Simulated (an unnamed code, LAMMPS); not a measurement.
# Glassy 29TiO2-71Al2O3 (mol %) (137 atoms): from LDA to hybrid functionals

What does exact exchange change in glassy 29TiO2-71Al2O3 (mol %) (137 atoms)?

Program: the unnamed code. Level of theory: Kohn-Sham DFT, PBE, PAW (set soft_2), plane waves. Results are calculated unless marked as measured.

## (1) Starting point

The cell holds 137 atoms: 9 Ti, 44 Al and 84 O. Cell: a = 11.468 Å, b = 11.468 Å, c = 11.468 Å, α = 90.0°, β = 90.0°, γ = 90.0°. 137 atoms (9 Ti, 44 Al, 84 O) placed at random at 3.12 g/cm³, melted at 4000 K for 10 ps at fixed volume with the Morse and Coulomb pair potential with partial charges (Pedone, Malavasi, Menziani, Cormack and Segre, J. Phys. Chem. B 110, 11780 (2006)). Quenched from 4000 K to 300 K at 100 K/ps and fixed volume, held 10 ps at zero pressure.

What the set-up can't give: The quench rate of 100 K/ps is orders of magnitude faster than experiment, which tends to freeze in extra defects. The starting topology of bonds comes from the classical model, and needn't be the one that DFT or experiment would give. Only the Γ point is sampled, in a cell whose shortest periodic width is 11 Å.

## (2) Making the structure

A classical potential makes the cell, at a small fraction of what the same run would cost in DFT.

This step: classical MD, Morse and Coulomb pair potential with partial charges (Pedone, Malavasi, Menziani, Cormack and Segre, J. Phys. Chem. B 110, 11780 (2006)) (LAMMPS 22 Jul 2025 - Update 4).

File in.lmp:

```
# melt-quench of Ti9Al44O84
units metal
atom_style charge
boundary p p p
region box block 0 11.6433 0 11.6433 0 11.6433
create_box 3 box
mass 1 47.8670   # Ti
mass 2 26.9815   # Al
mass 3 15.9990   # O
create_atoms 1 random 9 154481 NULL overlap 1.5 maxtry 2000
create_atoms 2 random 44 154488 NULL overlap 1.5 maxtry 2000
create_atoms 3 random 84 154495 NULL overlap 1.5 maxtry 2000
pair_style hybrid/overlay pedone 5.5 coul/long 8.0
pair_coeff * * coul/long
pair_coeff 1 3 pedone 0.024235 2.254703 2.708943 1   # Ti-O
pair_coeff 2 3 pedone 0.361581 1.900442 2.164818 0.9   # Al-O
pair_coeff 3 3 pedone 0.042395 1.379316 3.618701 22   # O-O
set type 1 charge 2.4
set type 2 charge 1.8
set type 3 charge -1.2
kspace_style pppm 1.0e-4
neigh_modify delay 0 every 1 check yes
thermo_style custom step time temp pe press density
thermo_modify norm yes
timestep 0.002
thermo 100
min_style cg
minimize 1e-4 1e-4 200 2000
reset_timestep 0
velocity all create 4000 154482 mom yes dist gaussian
fix lim all nve/limit 0.05
fix lan all langevin 4000 4000 0.2 154483 zero yes
thermo 500
run 1000 post no
# [... 7 lines left out ...]
fix md all nvt temp 4000 300 0.2
run 18500 post no
unfix md
thermo 1666
fix md all npt temp 300 300 0.2 iso 0 0 2
run 5000 post no
unfix md
write_dump all custom glass.dump id type xs ys zs modify sort id
```

On the command line:

```bash
> lmp -in in.lmp -log none -nocite
```

Numbers of over 12 decimals in the logs are rounded to 6 here.

Log:

```text
LAMMPS (22 Jul 2025 - Update 4)
Created orthogonal box = (0 0 0) to (11.6433 11.6433 11.6433)
Created 9 atoms
Created 44 atoms
Created 84 atoms
PPPM initialization ...
  G vector (1/distance) = 0.37625648
  grid = 12 12 12
  estimated relative force accuracy = 7.859375e-05
   Step          Time           Temp          PotEng         Press         Density
         0   0              0             -2.6549294      907082.73      3.1159603
        77   0.154          0             -13.812927     -26997.849      3.1159603
Minimization stats:
  Stopping criterion = energy tolerance
  Energy initial, next-to-last, final =
     -2.65492944108402  -13.8116322162543  -13.8129272401582
  Force two-norm initial, final = 367.52891 2.2885802
  Iterations, force evaluations = 77 95
   Step          Time           Temp          PotEng         Press         Density
[... 7 lines left out ...]
      2499   4.998          3675.9662     -13.24433       37708.376      3.1159603
      3332   6.664          3740.0714     -13.28874       8540.0917      3.1159603
      4165   8.33           3740.2262     -13.202796      82548.858      3.1159603
      4998   9.996          3826.6417     -13.216816      56718.287      3.1159603
      5831   11.662         3688.0198     -13.208856      60188.815      3.1159603
[... 1 line left out ...]
   Step          Time           Temp          PotEng         Press         Density
[... 12 lines left out ...]
   Step          Time           Temp          PotEng         Press         Density
[... 1 line left out ...]
     24990   49.98          301.75432     -13.910869      7079.1168      3.2547012
     26656   53.312         293.45673     -13.909142      2061.7583      3.2297564
     28322   56.644         249.861       -13.907557      8095.0934      3.2607617
     29500   59             323.8792      -13.914102      2793.609       3.2606579
```

## (3) Plane-wave single point

The first run fixes the reference, at a cutoff of 420 eV.

File input.yaml:

```yaml
crystal:
  lattice:
    - [11.46846, 0.0, 0.0]
    - [0.0, 11.46846, 0.0]
    - [0.0, 0.0, 11.46846]
  atoms:
    - { symbol: Ti, position: [0.41075, 0.89124, 0.32886] }
    - { symbol: Ti, position: [0.16574, 0.74177, 0.59017] }
    - { symbol: Ti, position: [0.12439, 0.51264, 0.16034] }
    - { symbol: Ti, position: [0.73396, 0.09119, 0.93746] }
    - { symbol: Ti, position: [0.78712, 0.28416, 0.18184] }
    - { symbol: Ti, position: [0.05776, 0.15998, 0.09767] }
    - { symbol: Ti, position: [0.38499, 0.60913, 0.4406] }
    - { symbol: Ti, position: [0.64202, 0.57321, 0.54656] }
    - { symbol: Ti, position: [0.82588, 0.96786, 0.58949] }
    - { symbol: Al, position: [0.91556, 0.4844, 0.01682] }
    - { symbol: Al, position: [0.25516, 0.31049, 0.26197] }
    - { symbol: Al, position: [0.60122, 0.05383, 0.15089] }
    - { symbol: Al, position: [0.50824, 0.70572, 0.70553] }
    - { symbol: Al, position: [0.22243, 0.05734, 0.8496] }
    - { symbol: Al, position: [0.91253, 0.06441, 0.31944] }
    - { symbol: Al, position: [0.53901, 0.62475, 0.08255] }
    - { symbol: Al, position: [0.53069, 0.25032, 0.31291] }
    - { symbol: Al, position: [0.7586, 0.77452, 0.73524] }
    - { symbol: Al, position: [0.37724, 0.84468, 0.84448] }
    - { symbol: Al, position: [0.14989, 0.93757, 0.23023] }
    - { symbol: Al, position: [0.28962, 0.3477, 0.49465] }
    - { symbol: Al, position: [0.18807, 0.42261, 0.93011] }
    - { symbol: Al, position: [0.6084, 0.85153, 0.98119] }
    - { symbol: Al, position: [0.77906, 0.71732, 0.17669] }
    - { symbol: Al, position: [0.91714, 0.92674, 0.09509] }
    - { symbol: Al, position: [0.07614, 0.12794, 0.66567] }
    - { symbol: Al, position: [0.87753, 0.54021, 0.28766] }
    - { symbol: Al, position: [0.65732, 0.11678, 0.43232] }
    - { symbol: Al, position: [0.67766, 0.5558, 0.86389] }
    - { symbol: Al, position: [0.53028, 0.36858, 0.88262] }
    - { symbol: Al, position: [0.95653, 0.55505, 0.7894] }
    - { symbol: Al, position: [0.3023, 0.00139, 0.63359] }
    [... 99 atom lines left out ...]
    - { symbol: O, position: [0.4408, 0.06494, 0.6337] }
    - { symbol: O, position: [0.49274, 0.93315, 0.19031] }
    - { symbol: O, position: [0.83838, 0.38908, 0.30166] }
    - { symbol: O, position: [0.55518, 0.23723, 0.45322] }
    - { symbol: O, position: [0.5958, 0.44, 0.60645] }
    - { symbol: O, position: [0.08012, 0.41786, 0.03759] }
kpoints:
  mp_grid: { grid: [1, 1, 1] }
hamiltonian:
  xc: pbe
scf:
  occupations: { method: fermi_dirac, width: 0.025 }
output:
  forces: true
  stress: true
  populations: true
  dos:
    method: { smearing: { sigma: 0.08 } }
    de: 0.1
    projected: { site_lists: { Al: [Al], O: [O], Ti: [Ti] } }
  eigenvalues: true
  write_density: true
  write_potential: true
  volumetric_format: npy
```

On the command line:

```bash
> dft run input.yaml --threads 4 --pin off --max-ram 8192MiB --backend cpu --events-out ev --progress --plain --runs-dir out
```

Log:

```text
Engine: dft, x86_64-unknown-linux-gnu
Pseudopotentials: kind: paw
Pseudopotential: Ti, paw, valence charge 12, recommended cutoff 420 eV (normal), Ti.paw
Pseudopotential: Al, paw, valence charge 3, recommended cutoff 420 eV (normal), Al.paw
Pseudopotential: O, paw, valence charge 6, recommended cutoff 420 eV (normal), O.paw
[... 5 lines on functional and potentials left out ...]
Crystal: 137 atoms, lattice volume = 1508.396 Å³
Basis set: ecut = 420 eV, 29423 PW (Γ), exchange–correlation on 160×160×160 points (8 copies of the dense FFT grid, shifted against one another)
Bands: 509, of which v1, the nominal top of the filled ones, is band 372 counted from 1 (371 counted from 0)
Symmetry: 1 space group operations
Space group: P1 (ITA 1), of the structure as read, at distance tolerance 1.1e-4 Å
k-points: 1
[... 7 lines on functional and potentials left out ...]
Initial density: superposition of atomic densities (neutral atoms: chi_scale 0, normalization atom), corrected by the library's trained network
Initial wavefunctions: pseudopotential atomic-orbital guess
Functional: x = pbe(κ = 0.804, μ = 0.219515), c = pbe(β = 0.066725)
SCF iter   1: F=—  HF=-93982.279947 eV  |F-HF|=—  |Δ(HF+E_count)|=         —  Δρ=3.31e-3  dr2=1.74e-1  ethr=1.77e-3  ⟨swp⟩=6.0  Hψ=2208  notcnv=0  defer=36
preconditioner: auto → Resta (q_TF=auto, 2.425 Å⁻¹)  ε∞=4.1  [insulator: Δε(μ)=2.589 eV  Ē_g=14.002 eV  σ=0.025 eV  W_gap=1.00  n_scr=364 (ndim 8)  ℏωp=24.8 eV  f_vac=0.049  D(μ)=0.00/eV (n_scr^D=0)  ε∞_Penn≈4.1]
SCF iter   2: F=—  HF=-93982.263212 eV  |F-HF|=—  |Δ(HF+E_count)|=   1.67e-2  Δρ=1.75e-3  dr2=4.06e-2  ethr=2.34e-5  ⟨swp⟩=2.0  Hψ=803  notcnv=0  defer=129
SCF iter   3: F=—  HF=-93982.266484 eV  |F-HF|=—  |Δ(HF+E_count)|=   3.27e-3  Δρ=8.80e-4  dr2=1.56e-2  ethr=5.45e-6  ⟨swp⟩=3.0  Hψ=743  notcnv=0  defer=129
SCF iter   4: F=—  HF=-93982.267273 eV  |F-HF|=—  |Δ(HF+E_count)|=   7.89e-4  Δρ=4.63e-4  dr2=4.02e-3  ethr=2.10e-6  ⟨swp⟩=2.0  Hψ=742  notcnv=0  defer=129
SCF iter   5: F=—  HF=-93982.266806 eV  |F-HF|=—  |Δ(HF+E_count)|=   4.67e-4  Δρ=1.72e-4  dr2=4.64e-4  ethr=5.41e-7  ⟨swp⟩=2.0  Hψ=757  notcnv=0  defer=129
SCF iter   6: F=—  HF=-93982.266916 eV  |F-HF|=—  |Δ(HF+E_count)|=   1.10e-4  Δρ=1.04e-4  dr2=1.67e-4  ethr=6.24e-8  ⟨swp⟩=2.0  Hψ=734  notcnv=0  defer=129
SCF iter   7: F=—  HF=-93982.266906 eV  |F-HF|=—  |Δ(HF+E_count)|=   9.36e-6  Δρ=3.49e-5  dr2=1.97e-5  ethr=2.24e-8  ⟨swp⟩=2.0  Hψ=743  notcnv=0  defer=129
SCF iter   8: F=—  HF=-93982.266763 eV  |F-HF|=—  |Δ(HF+E_count)|=   1.43e-4  Δρ=1.78e-5  dr2=5.09e-6  ethr=2.64e-9  ⟨swp⟩=2.0  Hψ=876  notcnv=0  defer=129
SCF iter   9: F=—  HF=-93982.266765 eV  |F-HF|=—  |Δ(HF+E_count)|=   2.22e-6  Δρ=8.27e-6  dr2=1.11e-6  ethr=6.85e-10  ⟨swp⟩=2.0  Hψ=718  notcnv=0  defer=129
SCF iter  10: F=—  HF=-93982.266766 eV  |F-HF|=—  |Δ(HF+E_count)|=   6.31e-7  Δρ=4.41e-6  dr2=3.30e-7  ethr=1.49e-10  ⟨swp⟩=2.0  Hψ=734  notcnv=0  defer=129
SCF iter  11: F=-93982.266766 eV  HF=-93982.266766 eV  |F-HF|=7.04e-9  |Δ(HF+E_count)|=   1.13e-7  Δρ=1.79e-6  dr2=5.21e-8  ethr=1.34e-11  ⟨swp⟩=17.0  Hψ=4258  notcnv=0
SCF 1 converged in 11 iterations: F = -93982.266766 eV  dr2 = 5.21e-8
  greatest PAW one-centre occupation: 0.999 electrons in one spin orbital (limit 2), on the Ti atom at site 8 (counted from 0), in its partial waves of l = 0
SCF converged after 11 iterations
Free energy (F): -93982.266766 eV
Harris-Foulkes:  -93982.266766 eV  (|F-HF|=7.04e-9)
Internal energy: -93982.266766 eV  (E = F + TS)
E sigma→0 (E₀):  -93982.266766 eV
Fermi energy:    7.468157 eV
--- Per-component energies (eV) ---
  E_band       = -3038.858193
  E_kinetic    = 18619.946465
  E_local      = -47793.943355  (includes V_loc(G=0)·N_el)
  E_nonlocal   = 4515.822733
  E_hartree    = 18399.802243
  E_xc         = -8938.207850
  E_vxc        = -10429.204548  (∫ρ·V_xc dr)
  E_paw        = -43326.702586  (= ΣΔE_a)
  E_vpaw       = -4751.293579  (= ΣTr[D̂ρ^β])
  E_aug_tail   = 0.212639  (compensation charges beyond the density's cutoff)
  E_ewald      = -35459.197055
  E_smearing   = -0.000000  (= −TS)
  E_closure    = -0.000000  (closes the sum)
  Σ components = -93982.266766   (vs F -93982.266766, Δ=0.00e0)
--- Forces (eV/Å), atoms counted from 1 ---
  atom   1  Ti     0.66554477     1.47899536     0.23597826
  atom   2  Ti     0.45758365     1.28687497    -1.83961617
  atom   3  Ti     1.84883936     0.91981297    -0.59304077
  atom   4  Ti     0.68336117     0.38320598     0.02218387
  atom   5  Ti     3.11555234     1.97747966    -1.08307750
  atom   6  Ti     0.33541380     0.39142418     1.96541231
  atom   7  Ti     0.22222617     0.07573722     1.80957485
  atom   8  Ti    -1.13270898    -0.73548016    -1.22218376
  atom   9  Ti    -1.15068229    -2.44554936    -0.97064441
  atom  10  Al     2.57799427     2.19893358    -0.78814048
  atom  11  Al    -0.39776049     0.47287330    -2.01738534
  atom  12  Al    -0.02088628     0.50986929     0.10808944
  atom  13  Al     0.25308077     1.61841236    -2.19054114
  atom  14  Al    -1.35077657     1.24381852    -0.79060444
[...]
atom 136  O      0.94806199     0.55732788     0.31154472
  atom 137  O     -1.17668962     0.29521441    -0.86405960
  max |Σ_I F_I| component: 1.08e-4 eV/Å
--- Stress (GPa, compression-positive) ---
       11.066343       1.177340      -1.400682
        1.177349      13.712405       0.794024
       -1.400692       0.794029      13.293400
  P = ⅓ Tr σ = 12.6907 GPa (126.907 kbar)
--- Band table (eV) ---
  k-point 0: bands = ["-50.7992", "-50.7640", "-50.7498", "-50.6049", [... 493 levels ...], "15.9268", "15.9924", "16.0444", "16.0960", "16.1055", "16.1711", "16.2209", "16.2572", "16.3005", "16.3279", "16.3704", "16.4386"]
--- Löwdin populations: 137 sites ---
  site symbol       q [e]
     0     Ti     10.5663
     1     Ti     10.6244
     2     Ti     10.5247
[...]
136      O      6.7072
  spilling = 0.007125 (of n_electrons = 744.000000)
```

The job ended after 36 s (4 threads of Intel Xeon Platinum 8259CL at 2.50GHz (Skylake/Cascade Lake), shared host; peak memory 2.4 GiB; 2 min of CPU time).

The run gave:

```
free energy                                      : -93982.2668 eV
free energy per atom                             : -686.0019 eV/atom
SCF cycles                                       : 11
pressure                                         : 12.69 GPa
r.m.s. force component                           : 1.054 eV/Å
longest force                                    : 5.116 eV/Å
Fermi energy                                     : 7.468 eV
gap (highest filled to lowest empty level) : 2.491 eV
spilling of the projection                       : 0.007125
```

The r.m.s. force component of 1.1 eV/Å and the pressure of 13 GPa set the scale for the differences below.

(Continued in part 2 of 3.)

[Logs are printed without paths, hosts, clocks, repeated set-up lines and the standing remarks that a program may print on its own settings, such as how far it seeks lower states.]

[Hosts, paths, dates, database ids (printed as entryN), source tags and the programs' standing remarks are cut or masked in the printed files.]
